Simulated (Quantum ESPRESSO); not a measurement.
# Carriers in ZrO2 (Cubic zirconia)

Aim: where do the bands of ZrO2 (Cubic zirconia) have their extrema, how heavy are electrons and holes, and what Seebeck coefficient follows?

Main program and level: Quantum ESPRESSO 7.5; DFT PBE, scalar-relativistic, plane waves, PseudoDojo norm-conserving pseudopotentials.

The database entry behind the starting cell differs from later determinations by our own check (about 0.5 % short), so it need not match the best structure at ambient conditions.

## (1) Starting point

Symmetry: Fm-3m, No. 225, cubic system. Conventional cell: a = 5.070 Å, b = 5.070 Å, c = 5.070 Å, α = 90.00°, β = 90.00°, γ = 90.00°. Zr has 8 O at 2.20 Å nearest. Nearest to O lie 4 Zr at 2.20 Å. Farther neighbours and most contacts between anions are not listed.

## (2) A first look on a coarse mesh

A cheap first run: it tells metal from semiconductor and sets the mesh and the occupations of what follows.

File probe.in:

```
&CONTROL
  calculation = 'scf'
  prefix      = 'x'
  outdir      = './tmp'
  pseudo_dir  = './pseudo'
  tprnfor     = .true.
  tstress     = .true.
  verbosity   = 'high'
/
&SYSTEM
  ibrav       = 0
  nat         = 3
  ntyp        = 2
  ecutwfc     = 84.0
  occupations = 'smearing'
  smearing    = 'gaussian'
  degauss     = 0.01
/
&ELECTRONS
  conv_thr         = 1.0d-07
  mixing_beta      = 0.7
  electron_maxstep = 100
/
ATOMIC_SPECIES
 Zr     91.2240  Zr.upf
 O      15.9990  O.upf
CELL_PARAMETERS angstrom
     0.000000000    2.535000000    2.535000000
     2.535000000    0.000000000    2.535000000
     2.535000000    2.535000000    0.000000000
ATOMIC_POSITIONS crystal
 Zr     0.000000000   0.000000000   0.000000000
 O      0.250000000   0.250000000   0.250000000
 O      0.750000000   0.750000000   0.750000000
K_POINTS automatic
 6 6 6 0 0 0
```

Command:

```sh
OMP_NUM_THREADS=1 mpirun -n 8 pw.x -nk 8 -in probe.in > probe.out
```

Log:

```text
Program PWSCF v.7.5

     This program is part of the open-source Quantum ESPRESSO suite
     for quantum simulation of materials; please cite
         "P. Giannozzi et al., J. Phys.:Condens. Matter 21 395502 (2009);
         "P. Giannozzi et al., J. Phys.:Condens. Matter 29 465901 (2017);
         "P. Giannozzi et al., J. Chem. Phys. 152 154105 (2020);
     in publications or presentations arising from this work. More details at

     Message from routine setup:
     using ibrav=0 with symmetry is DISCOURAGED, use correct ibrav instead

     G-vector sticks info
     --------------------
     sticks:   dense  smooth     PW     G-vecs:    dense   smooth      PW
     Sum        1069    1069    313                22995    22995    3695

     Using Slab Decomposition

     bravais-lattice index     =            0
     lattice parameter (alat)  =       6.7747  a.u.
     unit-cell volume          =     219.8672 (a.u.)^3
     number of atoms/cell      =            3
     number of atomic types    =            2
     number of electrons       =        24.00
     number of Kohn-Sham states=           16
     kinetic-energy cutoff     =      84.0000  Ry
     charge density cutoff     =     336.0000  Ry
     scf convergence threshold =      1.0E-07
     mixing beta               =       0.7000
     number of iterations used =            8  plain     mixing
     Exchange-correlation= PBE
                           (   1   4   3   4   0   0   0)

     celldm(1)=   6.774727  celldm(2)=   0.000000  celldm(3)=   0.000000
     celldm(4)=   0.000000  celldm(5)=   0.000000  celldm(6)=   0.000000

     crystal axes: (cart. coord. in units of alat)
               a(1) = (   0.000000   0.707107   0.707107 )
               a(2) = (   0.707107   0.000000   0.707107 )
               a(3) = (   0.707107   0.707107   0.000000 )

     reciprocal axes: (cart. coord. in units 2 pi/alat)
               b(1) = ( -0.707107  0.707107  0.707107 )
               b(2) = (  0.707107 -0.707107  0.707107 )
               b(3) = (  0.707107  0.707107 -0.707107 )

     PseudoPot. # 1 for Zr read from file:
     ./pseudo/Zr.upf
     Pseudo is Norm-conserving + core correction, Zval = 12.0
     Using radial grid of 1622 points,  6 beta functions with:
                l(1) =   0
                l(2) =   0
                l(3) =   1
                l(4) =   1
                l(5) =   2
                l(6) =   2

     PseudoPot. # 2 for O  read from file:
     ./pseudo/O.upf
     Pseudo is Norm-conserving + core correction, Zval =  6.0
     Using radial grid of  936 points,  5 beta functions with:
                l(1) =   0
                l(2) =   0
                l(3) =   1
                l(4) =   1
                l(5) =   2

     atomic species   valence    mass     pseudopotential
     Zr               12.00    91.22400     Zr( 1.00)
     O                 6.00    15.99900     O ( 1.00)

     48 Sym. Ops., with inversion, found

                                    s                        frac. trans.

      isym =  1     identity

 cryst.   s( 1) = (     1          0          0      )
                  (     0          1          0      )
                  (     0          0          1      )

 cart.    s( 1) = (  1.0000000 -0.0000000  0.0000000 )
                  ( -0.0000000  1.0000000  0.0000000 )
                  ( -0.0000000  0.0000000  1.0000000 )

      isym =  2     180 deg rotation - cart. axis [0,0,1]

 cryst.   s( 2) = (     0          1         -1      )
                  (     1          0         -1      )
                  (     0          0         -1      )

 cart.    s( 2) = ( -1.0000000  0.0000000  0.0000000 )
                  (  0.0000000 -1.0000000  0.0000000 )
                  (  0.0000000 -0.0000000  1.0000000 )

      isym =  3     180 deg rotation - cart. axis [0,1,0]

 cryst.   s( 3) = (     0         -1          1      )
                  (     0         -1          0      )
                  (     1         -1          0      )

 cart.    s( 3) = ( -1.0000000 -0.0000000 -0.0000000 )
                  (  0.0000000  1.0000000 -0.0000000 )
                  (  0.0000000  0.0000000 -1.0000000 )

      isym =  4     180 deg rotation - cart. axis [1,0,0]

 cryst.   s( 4) = (    -1          0          0      )
                  (    -1          0          1      )
                  (    -1          1          0      )

 cart.    s( 4) = (  1.0000000  0.0000000 -0.0000000 )
                  ( -0.0000000 -1.0000000 -0.0000000 )
                  ( -0.0000000 -0.0000000 -1.0000000 )

      isym =  5     180 deg rotation - cart. axis [1,1,0]

 cryst.   s( 5) = (    -1          0          1      )
[...]
cart.    s( 5) = ( -0.0000000  1.0000000 -0.0000000 )
[...]
isym =  6     180 deg rotation - cart. axis [1,-1,0]

 cryst.   s( 6) = (     0         -1          0      )
[...]
cart.    s( 6) = (  0.0000000 -1.0000000 -0.0000000 )
[...]
isym =  7      90 deg rotation - cart. axis [0,0,-1]

 cryst.   s( 7) = (     0          1          0      )
[...]
cart.    s( 7) = (  0.0000000  1.0000000  0.0000000 )
[...]
isym =  8      90 deg rotation - cart. axis [0,0,1]

 cryst.   s( 8) = (     1          0         -1      )
[...]
cart.    s( 8) = ( -0.0000000 -1.0000000  0.0000000 )
[...]
isym =  9     180 deg rotation - cart. axis [1,0,1]

 cryst.   s( 9) = (    -1          1          0      )
[...]
cart.    s( 9) = (  0.0000000  0.0000000  1.0000000 )
[...]
isym = 10     180 deg rotation - cart. axis [-1,0,1]

 cryst.   s(10) = (     0          0         -1      )
[...]
cart.    s(10) = ( -0.0000000  0.0000000 -1.0000000 )
[...]
isym = 11      90 deg rotation - cart. axis [0,1,0]

 cryst.   s(11) = (     0          0          1      )
[...]
cart.    s(11) = ( -0.0000000 -0.0000000  1.0000000 )
[...]
isym = 12      90 deg rotation - cart. axis [0,-1,0]

 cryst.   s(12) = (     1         -1          0      )
[...]
cart.    s(12) = (  0.0000000 -0.0000000 -1.0000000 )
[...]
isym = 13     180 deg rotation - cart. axis [0,1,1]

 cryst.   s(13) = (     1          0          0      )
[...]
cart.    s(13) = ( -1.0000000  0.0000000 -0.0000000 )
[...]
isym = 14     180 deg rotation - cart. axis [0,1,-1]

[...]
occupation numbers
     1.0000   1.0000   1.0000   1.0000   1.0000   1.0000   1.0000   1.0000
     1.0000   1.0000   1.0000   1.0000   0.0000   0.0000   0.0000   0.0000

          k =-0.3536-0.3536 0.3536 (  2884 PWs)   bands (ev):

   -35.5693 -14.1565 -13.5153 -13.5153  -4.8026  -3.5072   8.1506   8.1506
     9.8766   9.9328  10.7676  10.7676  16.4657  16.4657  18.6226  20.9906

     occupation numbers
     1.0000   1.0000   1.0000   1.0000   1.0000   1.0000   1.0000   1.0000
     1.0000   1.0000   1.0000   1.0000   0.0000   0.0000   0.0000   0.0000

          k = 0.2357 0.0000-0.0000 (  2842 PWs)   bands (ev):

[...]
occupation numbers
[...]
k = 0.3536 0.1179-0.1179 (  2863 PWs)   bands (ev):

[...]
occupation numbers
[...]
k =-0.2357-0.4714 0.4714 (  2859 PWs)   bands (ev):

[...]
occupation numbers
[...]
k =-0.1179-0.3536 0.3536 (  2861 PWs)   bands (ev):

[...]
occupation numbers
[...]
k = 0.0000-0.2357 0.2357 (  2848 PWs)   bands (ev):

[...]
occupation numbers
[...]
k = 0.4714 0.0000-0.0000 (  2854 PWs)   bands (ev):

[...]
occupation numbers
[...]
k =-0.1179-0.5893 0.5893 (  2856 PWs)   bands (ev):

[...]
occupation numbers
[...]
k =-0.0000-0.4714 0.4714 (  2858 PWs)   bands (ev):

[...]
occupation numbers
[...]
k =-0.7071 0.0000 0.0000 (  2874 PWs)   bands (ev):

[...]
occupation numbers
[...]
k =-0.2357-0.4714 0.7071 (  2862 PWs)   bands (ev):

[...]
occupation numbers
[...]
k =-0.1179-0.3536 0.5893 (  2870 PWs)   bands (ev):

   -35.5570 -14.0021 -13.8328 -13.5866  -4.1873  -3.8672   7.7024   8.0777
     9.4100  10.1938  11.2777  11.6551  16.7063  16.9894  18.7493  19.3834

     occupation numbers
     1.0000   1.0000   1.0000   1.0000   1.0000   1.0000   1.0000   1.0000
     1.0000   1.0000   1.0000   1.0000   0.0000   0.0000   0.0000   0.0000

          k =-0.7071 0.2357 0.0000 (  2860 PWs)   bands (ev):

   -35.5529 -14.0754 -13.7819 -13.6277  -4.1922  -3.7820   7.0314   8.4107
     9.6279  10.4397  10.9826  12.2644  16.6872  17.1727  18.5541  19.2029

     occupation numbers
     1.0000   1.0000   1.0000   1.0000   1.0000   1.0000   1.0000   1.0000
     1.0000   1.0000   1.0000   1.0000   0.0000   0.0000   0.0000   0.0000

     the Fermi energy is    13.8573 ev

!    total energy              =    -167.81254025 Ry
     estimated scf accuracy    <       0.00000004 Ry
     smearing contrib. (-TS)   =      -0.00000000 Ry
     internal energy E=F+TS    =    -167.81254025 Ry

     The total energy is F=E-TS. E is the sum of the following terms:
     one-electron contribution =     -21.92749705 Ry
     hartree contribution      =      26.75888311 Ry
     xc contribution           =     -36.98370842 Ry
     ewald contribution        =    -135.66021788 Ry

     convergence has been achieved in   8 iterations

     Forces acting on atoms (cartesian axes, Ry/au):

     atom    1 type  1   force =    -0.00000000   -0.00000000    0.00000000
     atom    2 type  2   force =     0.00000000   -0.00000000    0.00000000
     atom    3 type  2   force =    -0.00000000    0.00000000   -0.00000000
     The non-local contrib.  to forces
     atom    1 type  1   force =    -0.00000000   -0.00000000    0.00000000
     atom    2 type  2   force =    -0.00000000    0.00000000   -0.00000000
     atom    3 type  2   force =     0.00000000   -0.00000000    0.00000000
     The ionic contribution  to forces
     atom    1 type  1   force =     0.00000000    0.00000000    0.00000000
     atom    2 type  2   force =     0.00000000   -0.00000000    0.00000000
     atom    3 type  2   force =    -0.00000000    0.00000000    0.00000000
     The local contribution  to forces
     atom    1 type  1   force =     0.00000000    0.00000000    0.00000000
     atom    2 type  2   force =    -0.00000000   -0.00000000   -0.00000000
     atom    3 type  2   force =    -0.00000000   -0.00000000   -0.00000000
     The core correction contribution to forces
     atom    1 type  1   force =    -0.00000000    0.00000000    0.00000000
     atom    2 type  2   force =    -0.00000000    0.00000000   -0.00000000
     atom    3 type  2   force =     0.00000000   -0.00000000   -0.00000000
     The Hubbard contrib.    to forces
     atom    1 type  1   force =     0.00000000    0.00000000    0.00000000
     atom    2 type  2   force =     0.00000000    0.00000000    0.00000000
     atom    3 type  2   force =     0.00000000    0.00000000    0.00000000
     The SCF correction term to forces
     atom    1 type  1   force =    -0.00000000    0.00000000   -0.00000000
     atom    2 type  2   force =    -0.00000000   -0.00000000   -0.00000000
     atom    3 type  2   force =     0.00000000    0.00000000    0.00000000

     Total force =     0.000000     Total SCF correction =     0.000000

     Computing stress (Cartesian axis) and pressure

          total   stress  (Ry/bohr**3)                   (kbar)     P=       63.31
   0.00043034  -0.00000000   0.00000000           63.31       -0.00        0.00
   0.00000000   0.00043034  -0.00000000            0.00       63.31       -0.00
  -0.00000000  -0.00000000   0.00043034           -0.00       -0.00       63.31

     kinetic stress (kbar)  32692.21     -0.00     -0.00
                               -0.00  32692.21     -0.00
                               -0.00     -0.00  32692.21

     local   stress (kbar)  -5150.47     -0.00     -0.00
                               -0.00  -5150.47     -0.00
                               -0.00     -0.00  -5150.47

     nonloc. stress (kbar)   3662.46     -0.00     -0.00
                               -0.00   3662.46     -0.00
                               -0.00     -0.00   3662.46

     hartree stress (kbar)   5967.80      0.00      0.00
                                0.00   5967.80      0.00
                                0.00      0.00   5967.80

     exc-cor stress (kbar)    639.25     -0.00      0.00
                               -0.00    639.25      0.00
                                0.00      0.00    639.25

     corecor stress (kbar)  -7492.84      0.00     -0.00
                                0.00  -7492.84     -0.00
                               -0.00     -0.00  -7492.84

     ewald   stress (kbar) -30255.09      0.00     -0.00
                                0.00 -30255.09      0.00
                               -0.00      0.00 -30255.09

     hubbard stress (kbar)      0.00      0.00      0.00
                                0.00      0.00      0.00
                                0.00      0.00      0.00

     DFT-D   stress (kbar)      0.00      0.00      0.00
[...]
XDM     stress (kbar)      0.00      0.00      0.00
[...]
dft-nl  stress (kbar)      0.00      0.00      0.00
                                0.00      0.00      0.00
                                0.00      0.00      0.00

     TS-vdW  stress (kbar)      0.00      0.00      0.00
                                0.00      0.00      0.00
                                0.00      0.00      0.00

     MDB     stress (kbar)      0.00      0.00      0.00
                                0.00      0.00      0.00
                                0.00      0.00      0.00

     3D-RISM stress (kbar)      0.00      0.00      0.00
                                0.00      0.00      0.00
                                0.00      0.00      0.00

     Writing all to output data dir ./tmp/x.save/ :
     XML data file, charge density, pseudopotentials, collected wavefunctions

   JOB DONE.
```

It took 2.3 s on 8 MPI ranks of Intel Xeon 6975P-C (Granite Rapids), shared host; peak memory 0.08 GiB; 16 s of CPU time.

A gap read on the k-mesh alone can miss the band edges.

Numbers from this step:

* free energy: -2283.2059 eV
* energy per atom: -761.0686 eV
* volume per atom: 10.86 Å³
* pressure: 6.331 GPa
* gap on the ground-state mesh: 3.400 eV

The cell starts compressed (6.3 GPa), and the mesh shows a gap of 3.40 eV.

(Part 1 of 5 ends here.)

[Launcher and loader lines and one remark on files are left out of these logs.]

[Logs are printed without paths, hosts, clocks, repeated set-up lines and the standing remarks that a program may print on its own settings, such as how far it seeks lower states.]

[Hosts, paths, dates, database ids (printed as entryN), source tags and the programs' standing remarks are cut or masked in the printed files.]
